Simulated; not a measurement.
## CsSn2Br5 (I4/mcm):H_i (−1), local modes and isotope shifts

Which modes are local to H_i in CsSn2Br5 (I4/mcm), and how do they shift with mass?

Calculated with an electronic-structure code; plane-wave PAW DFT, PBEsol; finite-displacement force constants among the atoms nearest to a defect, the others at rest.

### Step 1. Set-up

The cell holds 65 atoms: 8 Cs, 16 Sn, 40 Br and 1 H. Its edges and angles: a = 11.692 Å, b = 11.692 Å, c = 15.521 Å, α = 90.0°, β = 90.0°, γ = 90.0°. It derives from CsSn2Br5 (space group I4/mcm). Nearest the centre at fractional (0.533, 0.628, 0.500): H65 at 0.41 Å, Sn24 at 1.67 Å, Br52 at 2.10 Å, Br58 at 2.76 Å, Br34 at 2.78 Å, Sn18 at 3.17 Å, Br48 at 3.24 Å, Br44 at 3.27 Å. The cell carries charge −1.

The cell's shortest repeat is 11.7 Å.

### Step 2. Vibrational modes, charge −1

Forces under small displacements give the force constants. A mode that lives on the defect needs only the atoms around it, at up to six displacements each.

The 8 atoms nearest to the defect's starting centre are displaced in turn, the others stay at rest.

Input file phon.qm1/input.yaml:

```yaml
crystal:
  lattice:
    - [8.26729954, 8.26729954, 0.0]
    - [-8.26729954, 8.26729954, 0.0]
    - [0.0, 0.0, 15.52092877]
  atoms:
    - { symbol: Cs, position: [0.00235094603, 0.01273792648, 0.25055911427] }
    - { symbol: Cs, position: [-0.00701277878, 0.50899721428, 0.74888550149] }
    - { symbol: Cs, position: [0.49903823699, -0.00726585841, 0.74539608153] }
    - { symbol: Cs, position: [0.49591516945, 0.4983689528, 0.25859390341] }
    - { symbol: Cs, position: [0.00275074714, 0.01286464103, 0.75009206016] }
    - { symbol: Cs, position: [-0.00557216802, 0.50851614661, 0.25109166402] }
    - { symbol: Cs, position: [0.49919662271, -0.00661565014, 0.25488522193] }
    - { symbol: Cs, position: [0.4960350712, 0.497466043, 0.74276125636] }
    - { symbol: Sn, position: [0.41631788172, 0.2274997045, 0.50068896871] }
    - { symbol: Sn, position: [0.42441962192, 0.7369561264, 0.00028897786] }
    - { symbol: Sn, position: [0.92388817819, 0.24537268133, 0.00023568443] }
    - { symbol: Sn, position: [0.90375697471, 0.75650081802, 0.50030971672] }
    - { symbol: Sn, position: [0.26994281695, 0.40346274487, 4.886968e-05] }
    - { symbol: Sn, position: [0.22911152385, 0.90614470858, 0.49973926269] }
    - { symbol: Sn, position: [0.76895318114, 0.42682377617, 0.4994906277] }
    - { symbol: Sn, position: [0.77278345282, 0.90739863296, 8.003365e-05] }
    - { symbol: Sn, position: [0.26351068895, 0.07607879146, 0.00034492202] }
    - { symbol: Sn, position: [0.26734838017, 0.57392999399, 0.50047192593] }
    - { symbol: Sn, position: [0.73422391237, 0.08936710534, 0.50049963477] }
    - { symbol: Sn, position: [0.75679365496, 0.57787056842, 0.00041644845] }
    - { symbol: Sn, position: [0.09169001078, 0.2412916923, 0.50046298774] }
    - { symbol: Sn, position: [0.09664413371, 0.73187315392, 0.0003693693] }
    - { symbol: Sn, position: [0.59586842806, 0.22904604718, 0.00049036863] }
    - { symbol: Sn, position: [0.59010583271, 0.75944154723, 0.5000888553] }
    - { symbol: Br, position: [0.09333224021, 0.26052010363, 0.12437493908] }
    - { symbol: Br, position: [0.08221154032, 0.76148589865, 0.62584841201] }
    - { symbol: Br, position: [0.59036218228, 0.24215242606, 0.6281109506] }
    - { symbol: Br, position: [0.5929954346, 0.74995745472, 0.12529944159] }
    - { symbol: Br, position: [0.0931438028, 0.26099214903, 0.87603130013] }
    - { symbol: Br, position: [0.08225799696, 0.76144286688, 0.37467638817] }
    - { symbol: Br, position: [0.59027768168, 0.24240116937, 0.37288522504] }
    - { symbol: Br, position: [0.59331975358, 0.75062009529, 0.87540018543] }
    - { symbol: Br, position: [0.41134034076, 0.25120806196, 0.87578916151] }
    - { symbol: Br, position: [0.40761653172, 0.74798192701, 0.37804688992] }
    - { symbol: Br, position: [0.91339422958, 0.26241967014, 0.37725034261] }
    - { symbol: Br, position: [0.91333991402, 0.76036066053, 0.87624818769] }
    - { symbol: Br, position: [0.23031282109, 0.41013158644, 0.37053614394] }
    - { symbol: Br, position: [0.24641607605, 0.90705913814, 0.87603146318] }
    - { symbol: Br, position: [0.7445898251, 0.40876330747, 0.87556903318] }
    - { symbol: Br, position: [0.76203093152, 0.92756425945, 0.36738368589] }
    - { symbol: Br, position: [0.24795050272, 0.08370462922, 0.37216715844] }
    - { symbol: Br, position: [0.24580532255, 0.58800610188, 0.87613649347] }
    - { symbol: Br, position: [0.74491156061, 0.09029926349, 0.87597024319] }
    - { symbol: Br, position: [0.75033005929, 0.59570933358, 0.36960092489] }
    - { symbol: Br, position: [0.24778401522, 0.08384987588, 0.62822929181] }
    - { symbol: Br, position: [0.2465946539, 0.58804937597, 0.12416841978] }
    - { symbol: Br, position: [0.74521668152, 0.09055858379, 0.12450554995] }
    - { symbol: Br, position: [0.74798451805, 0.59644201377, 0.6293827037] }
    - { symbol: Br, position: [0.00396002518, 0.00928837815, 0.50003066217] }
    - { symbol: Br, position: [-0.00851748942, 0.50847746826, 0.00056058624] }
    - { symbol: Br, position: [0.49439884424, 0.00296009101, 0.00082682012] }
    - { symbol: Br, position: [0.47440881619, 0.45834671421, 0.50058470367] }
    - { symbol: Br, position: [-0.00454048152, 0.01213505935, 7.238655e-05] }
    - { symbol: Br, position: [-0.01148080653, 0.51873702599, 0.50078037887] }
    - { symbol: Br, position: [0.50337692569, 0.00166301599, 0.50066086586] }
    - { symbol: Br, position: [0.49566353407, 0.50459143659, -0.00047981751] }
    - { symbol: Br, position: [0.41156864086, 0.25205442245, 0.12492258411] }
    - { symbol: Br, position: [0.40909219527, 0.74566069631, 0.62221865582] }
    - { symbol: Br, position: [0.91314490118, 0.26201451525, 0.62319460479] }
    - { symbol: Br, position: [0.91334834258, 0.76038041481, 0.12438136618] }
    - { symbol: Br, position: [0.23004047649, 0.41058000404, 0.63046382164] }
    - { symbol: Br, position: [0.24602646614, 0.90693831299, 0.12460894663] }
    - { symbol: Br, position: [0.74404699231, 0.40888197948, 0.12513187585] }
    - { symbol: Br, position: [0.76262668489, 0.92772304378, 0.6333531933] }
    - { symbol: H, position: [0.56448571557, 0.6118908365, 0.49735909534] }
  host:
    repeats: [1, 1, 1]
    atoms:
      - { symbol: Cs, position: [0.0, 0.0, 0.25] }
      - { symbol: Cs, position: [0.0, 0.5, 0.75] }
      # ... 62 more atoms of the perfect host
total_charge: -1
basis:
  ecutwfc: 420
  xc_grid: 2
hamiltonian:
  xc: pbesol
kpoints:
  mp_grid: { grid: [1, 1, 1] }
scf:
  occupations: { method: fermi_dirac, width: 0.01 }
  max_iter: 80
output: {}
checkpoint:
  read: "../qm1.relax_smeared.run"
  write: "../phon.qm1.run"
  compress: false
  write_wavefunctions: false
  write_every: 100000
phonons:
  supercell: [1, 1, 1]
  displaced_sites: [17, 23, 33, 43, 47, 51, 57, 64]
```

Run with:

```console
$ dft run input.yaml --threads 8 --pin off --max-ram 14131MiB --backend cpu --events-out ev --progress --plain --runs-dir out
```

Numbers of over 12 decimals in the logs are rounded to 6 here.

What it wrote:

```text
[... repeated set-up lines and file paths are left out, and long positions are rounded to six places ...]
Engine: dft, aarch64-unknown-linux-gnu
Pseudopotentials: kind: paw
Pseudopotential: Cs, paw, valence charge 9, recommended cutoff 420 eV (normal), Cs.paw
Pseudopotential: Sn, paw, valence charge 14, recommended cutoff 420 eV (normal), Sn.paw
Pseudopotential: Br, paw, valence charge 7, recommended cutoff 420 eV (normal), Br.paw
Pseudopotential: H, paw, valence charge 1, recommended cutoff 420 eV (normal), H.paw
Functional definition: PBEsol
  exchange = pbesol_x
  correlation = pbesol_c
Crystal: 65 atoms, lattice volume = 2121.656 Å³
Basis set: ecut = 420 eV, 41451 PW (Γ), exchange–correlation on 160×160×216 points (8 copies of the dense FFT grid, shifted against one another)
Bands: 354, of which v1, the nominal top of the filled ones, is band 289 counted from 1 (288 counted from 0)
Symmetry: 1 space group operations
k-points: 1
Non-local potential: Cs, projectors of the file, l = 0: 3, l = 1: 2, l = 2: 2, l = 3: 2
Non-local potential: Sn, projectors of the file, l = 0: 2, l = 1: 2, l = 2: 2, l = 3: 2
Non-local potential: Br, projectors of the file, l = 0: 2, l = 1: 2, l = 2: 2
Non-local potential: H, projectors of the file, l = 0: 2, l = 1: 1
PAW form: soft (Blöchl's): semilocal exchange-correlation on the pseudo side does not see the compensation charge
PAW frozen core: Cs, regenerated for the run's functional, and the local potential with it (the file was generated under x = pbe(κ = 0.804, μ = 0.219515), c = pbe(β = 0.066725))
PAW frozen core: Sn, regenerated for the run's functional, and the local potential with it (the file was generated under x = pbe(κ = 0.804, μ = 0.219515), c = pbe(β = 0.066725))
PAW frozen core: Br, regenerated for the run's functional, and the local potential with it (the file was generated under x = pbe(κ = 0.804, μ = 0.219515), c = pbe(β = 0.066725))
PAW one-centre angular grid: Cs, 194 points (default); XC on 64 Gauss nodes
PAW one-centre angular grid: Sn, 590 points (default); XC on 64 Gauss nodes
PAW one-centre angular grid: Br, 110 points (default); XC on 64 Gauss nodes
PAW one-centre angular grid: H, 110 points (default); XC on 64 Gauss nodes
Initial density: read from a saved state, or passed on in memory by an earlier SCF of this step, an earlier step, the calling program or the single point that the run made first
Initial wavefunctions: those read from a saved state, or passed on in memory by an earlier step or the calling program
Functional: x = pbesol(κ = 0.804, μ = 0.123457), c = pbesol(β = 0.046)
iter 1 solved again at ethr=7.57e-12 eV; its pass at ethr=3.10e-3 eV (dr2=4.38e-8 eV) is discarded
SCF iter   1: F=—  HF=-249417.084997 eV  |F-HF|=—  |Δ(HF+E_count)|=         —  Δρ=8.89e-7  dr2=4.38e-8  ethr=7.57e-12  ⟨swp⟩=3.0  Hψ=996  notcnv=0
preconditioner: auto → Resta (q_TF=auto, 2.197 Å⁻¹)  ε∞=3.8  [insulator: Δε(μ)=1.270 eV  Ē_g=9.683 eV  σ=0.010 eV  W_gap=1.00  n_scr=370 (ndim 8)  ℏωp=16.2 eV  f_vac=0.055  D(μ)=0.00/eV (n_scr^D=0)  ε∞_Penn≈3.8]
SCF iter   2: F=—  HF=-249417.084997 eV  |F-HF|=—  |Δ(HF+E_count)|=   2.68e-9  Δρ=4.74e-7  dr2=8.17e-9  ethr=7.57e-12  ⟨swp⟩=2.0  Hψ=597  notcnv=0
SCF iter   3: F=—  HF=-249417.084997 eV  |F-HF|=—  |Δ(HF+E_count)|=   4.10e-9  Δρ=2.87e-7  dr2=3.40e-9  ethr=1.41e-12  ⟨swp⟩=2.0  Hψ=355  notcnv=0
SCF iter   4: F=—  HF=-249417.084997 eV  |F-HF|=—  |Δ(HF+E_count)|=   3.52e-9  Δρ=7.47e-8  dr2=2.19e-10  ethr=1.00e-12  ⟨swp⟩=2.0  Hψ=516  notcnv=0
SCF iter   5: F=-249417.084997 eV  HF=-249417.084997 eV  |F-HF|=1.16e-10  |Δ(HF+E_count)|=  1.16e-10  Δρ=2.63e-8  dr2=1.70e-11  ethr=1.00e-12  ⟨swp⟩=4.0  Hψ=1220  notcnv=0
SCF 1 converged in 5 iterations: F = -249417.084997 eV  dr2 = 1.70e-11
[...]
SCF 2 converged in 8 iterations: F = -249417.084986 eV  dr2 = 4.94e-12
[...]
SCF 9 converged in 6 iterations: F = -249417.084987 eV  dr2 = 3.66e-12
[...]
SCF 10 converged in 8 iterations: F = -249417.084990 eV  dr2 = 1.13e-12
[...]
SCF 11 converged in 6 iterations: F = -249417.084992 eV  dr2 = 2.85e-12
[...]
SCF 12 converged in 8 iterations: F = -249417.084991 eV  dr2 = 1.51e-12
[...]
SCF 13 converged in 6 iterations: F = -249417.084986 eV  dr2 = 5.04e-12
[...]
SCF 14 converged in 8 iterations: F = -249417.084997 eV  dr2 = 9.02e-13
[...]
SCF 45 converged in 4 iterations: F = -249417.084991 eV  dr2 = 5.80e-12
[...]
SCF 46 converged in 8 iterations: F = -249417.084998 eV  dr2 = 9.37e-13
[...]
SCF 47 converged in 4 iterations: F = -249417.084987 eV  dr2 = 6.12e-12
[...]
SCF 48 converged in 8 iterations: F = -249417.084988 eV  dr2 = 1.50e-12
[...]
SCF 49 converged in 6 iterations: F = -249417.084987 eV  dr2 = 4.64e-12
SCF converged after 5 iterations
Free energy (F): -249417.084997 eV
Harris-Foulkes:  -249417.084997 eV  (|F-HF|=1.16e-10)
Internal energy: -249417.084997 eV  (E = F + TS)
E sigma→0 (E₀):  -249417.084997 eV
Fermi energy:    5.769631 eV
--- Per-component energies (eV) ---
  E_band       = -3328.012343
  E_kinetic    = 9471.733879
  E_local      = -35237.118467  (includes V_loc(G=0)·N_el)
  E_nonlocal   = 2577.330928
  E_hartree    = 16405.228000
  E_xc         = -17950.478499
  E_vxc        = -6756.881798  (∫ρ·V_xc dr)
  E_paw        = -192950.774547  (= ΣΔE_a)
  E_vpaw       = -6193.531505  (= ΣTr[D̂ρ^β])
  E_aug_tail   = -0.001171  (compensation charges beyond the density's cutoff)
  E_ewald      = -31742.406650
  E_core_change = 9.401530  (= ΣΔE_core)
  E_smearing   = -0.000000  (= −TS)
  E_closure    = -0.000000  (closes the sum)
  E_deformation_potential = -10.884128  (in the stress; not in F)
  Σ components = -249417.084997   (vs F -249417.084997, Δ=0.00e0)
--- Forces (eV/Å), atoms counted from 1 ---
  atom   1  Cs    -0.00036433    -0.00062523     0.00170303
  atom   2  Cs     0.00190257     0.00073624    -0.00267539
  [... 1 atom left out ...]
  atom   4  Cs     0.00045342    -0.00039012    -0.00040105
  [... 10 atoms left out ...]
  atom  15  Sn     0.00209997    -0.00018682    -0.00063112
  [... 2 atoms left out ...]
  atom  18  Sn     0.00100255     0.00450196    -0.00007529
  [... 5 atoms left out ...]
  atom  24  Sn    -0.00055166     0.00124594     0.00076958
  [... 9 atoms left out ...]
  atom  34  Br     0.00148165    -0.00047922     0.00100990
  [... 9 atoms left out ...]
  atom  44  Br    -0.00068289     0.00212719     0.00024669
  [... 3 atoms left out ...]
  atom  48  Br    -0.00084079     0.00242015    -0.00036945
  [... 3 atoms left out ...]
  atom  52  Br     0.00218649     0.00007272     0.00068476
  [... 5 atoms left out ...]
  atom  58  Br     0.00213188    -0.00034636    -0.00187473
  [... 6 atoms left out ...]
  atom  65  H      0.00169015    -0.00533660    -0.00052306
  max |Σ_I F_I| component: 1.70e-6 eV/Å
--- Band table (eV) ---
  k-point 0: bands = ["-16.7432", "-16.7382", "-16.7325", "-16.7319", [... 346 left out ...] "10.5308", "10.5638", "10.5766", "10.5983"]
--- Phonons: 48 displaced members + reference (amplitude 0.0025 Å, Σ member SCF iterations 317) ---
  symmetry images taken by strict's conditions (phonons.symmetry_images: auto; settled by no image being taken that strict refuses)
  force constants formed among 8 of 65 sites (Sn 17, Sn 23, Br 33, Br 43, Br 47, Br 51, Br 57, H 64); the other 57 at rest. The modes move the named sites alone.
  the frequencies, the zero-point energy and the sums are of the block with the acoustic sum rule laid on its rows. Row sums over every site: 2.7e-4 eV/Å² at the most
  transpose residual: 7.4e-5 eV/Å²
  largest component of a force at the reference: 5.3e-3 eV/Å on a named site, 6.4e-3 eV/Å on a site at rest
  frequencies among the named sites at Γ of the cell (cm⁻¹): 39.60 50.57 53.11 60.77 60.86 67.69 69.13 71.91 72.05 77.65 81.35 84.33 88.87 96.05 103.05 104.18 114.41 119.34 131.27 145.68 171.45 461.58 560.15 1849.35
  unstable modes among the named sites: 0
  frequencies as built, with no sum rule (cm⁻¹): 39.60 50.57 53.12 60.77 60.86 67.68 69.13 71.91 72.04 77.65 81.35 84.33 88.87 96.05 103.05 104.18 114.41 119.34 131.27 145.68 171.46 461.64 560.19 1849.35
  zero-point energy: 0.293494 eV/cell   skipped modes (ω ≤ 0): 0
  not written: the harmonic force-constant file, the file of eigenvectors (these modes' are written with the force constants), the density of states and the dispersion, which are of every site
```

The job ended after 9 min (8 threads of Arm Neoverse V2, shared host; peak memory 2.7 GiB).

Frequencies (cm⁻¹): 40, 51, 53, 61, 61, 68, 69, 72, 72, 78, 81, 84, 89, 96, 103, 104, 114, 119, 131, 146, 171, 462, 560, 1849.

The highest modes, neighbours within 0.3 cm⁻¹ together, with the atoms that hold the largest share of the mass-weighted motion:

```
mode (cm⁻¹)  modes      mostly on  share
       1849      1            H65   0.99
        560      1            H65   0.99
        462      1            H65   0.98
        171      1           Br52   0.80
        146      1           Br52   0.68
        131      1  Sn24 and 2 Br   0.92
        119      1     4 Br atoms   0.63
        114      1     2 Br atoms   0.91
        104      1     4 Br atoms   0.98
        103      1           Sn24   0.54
         96      1           Sn18   0.63
         89      1  Sn18 and 4 Br   0.97
```

Displacements in the mode at 1849 cm⁻¹, the longest set to 1:

```
atom     x      y      z
 H65  0.55  -0.84  -0.02
```

The same force constants with one atom's mass changed (harmonic; one of equivalent atoms and modes; a selection: the three modes with most weight on each atom were tried, and rows pass where the shift fits the atom's share). 0.113 u is the muon, whose zero-point motion makes the harmonic value poor.

```
atom  mass (u)  new mass (u)  mode (cm⁻¹)  with the new mass (cm⁻¹)  old over new
 H65     1.008         0.113         1849                      5500         0.336
 H65     1.008         0.113          560                      1661         0.337
 H65     1.008         0.113          462                      1365         0.338
 H65     1.008         2.014         1849                      1312         1.410
 H65     1.008         2.014          560                       399         1.405
 H65     1.008         2.014          462                       330         1.401
 H65     1.008         3.016         1849                      1075         1.720
 H65     1.008         3.016          560                       328         1.708
 H65     1.008         3.016          462                       272         1.699
```

### Step 3. What came out

- atoms displaced: 8
- highest modes: 1849, 560, 462, 171 cm⁻¹
- highest mode lies on: H65, share 0.99

**Reading.** The highest mode among the displaced atoms lies at 1849 cm⁻¹, with a share of 0.99 on H65. More than 3 % above the host's highest zone-centre mode (176 cm⁻¹, from a linear-response run of the host's unit cell, which may be at another functional or a lower cutoff, so it is good to some per cent) lie 1849 cm⁻¹ (H65), 560 cm⁻¹ (H65), 462 cm⁻¹ (H65). A mode above the host's spectrum can't spread into the crystal, and holding atoms can only lower the highest mode, so that one is local unless the host has higher modes off the zone centre. In the relaxed cell the nearest neighbours of H65 are Sn24 at 1.75 Å, Br52 at 2.08 Å and Br44 at 2.95 Å. Whether the electrons beyond those of H⁺ bind to the hydrogen or fill the cell's lowest conduction state wasn't tested here; in the second case these are the modes of H⁺ beside free electrons. Deuterium moves the 1849 cm⁻¹ mode to 1312 cm⁻¹, a ratio of 1.410 against √2 = 1.414 for a hydrogen on a fixed wall. These values are harmonic: anharmonicity lowers a free stretch of hydrogen by some per cent, and for hydrogen in a short hydrogen bond or a bridge it is much larger. Limits: harmonic modes at zero temperature, the far atoms held, one cell of 65 atoms sampled at the zone centre, and PBEsol's own bond lengths, which move frequencies by a few per cent.

[Logs are printed without paths, hosts, clocks, repeated set-up lines and the standing remarks that a program may print on its own settings, such as how far it seeks lower states.]

[Hosts, paths, dates, database ids (printed as entryN), source tags and the programs' standing remarks are cut or masked in the printed files.]

[For some hosts the program warned that the k-mesh of the response run may be too coarse for force constants and the static dielectric constant; such warnings are not shown here.]
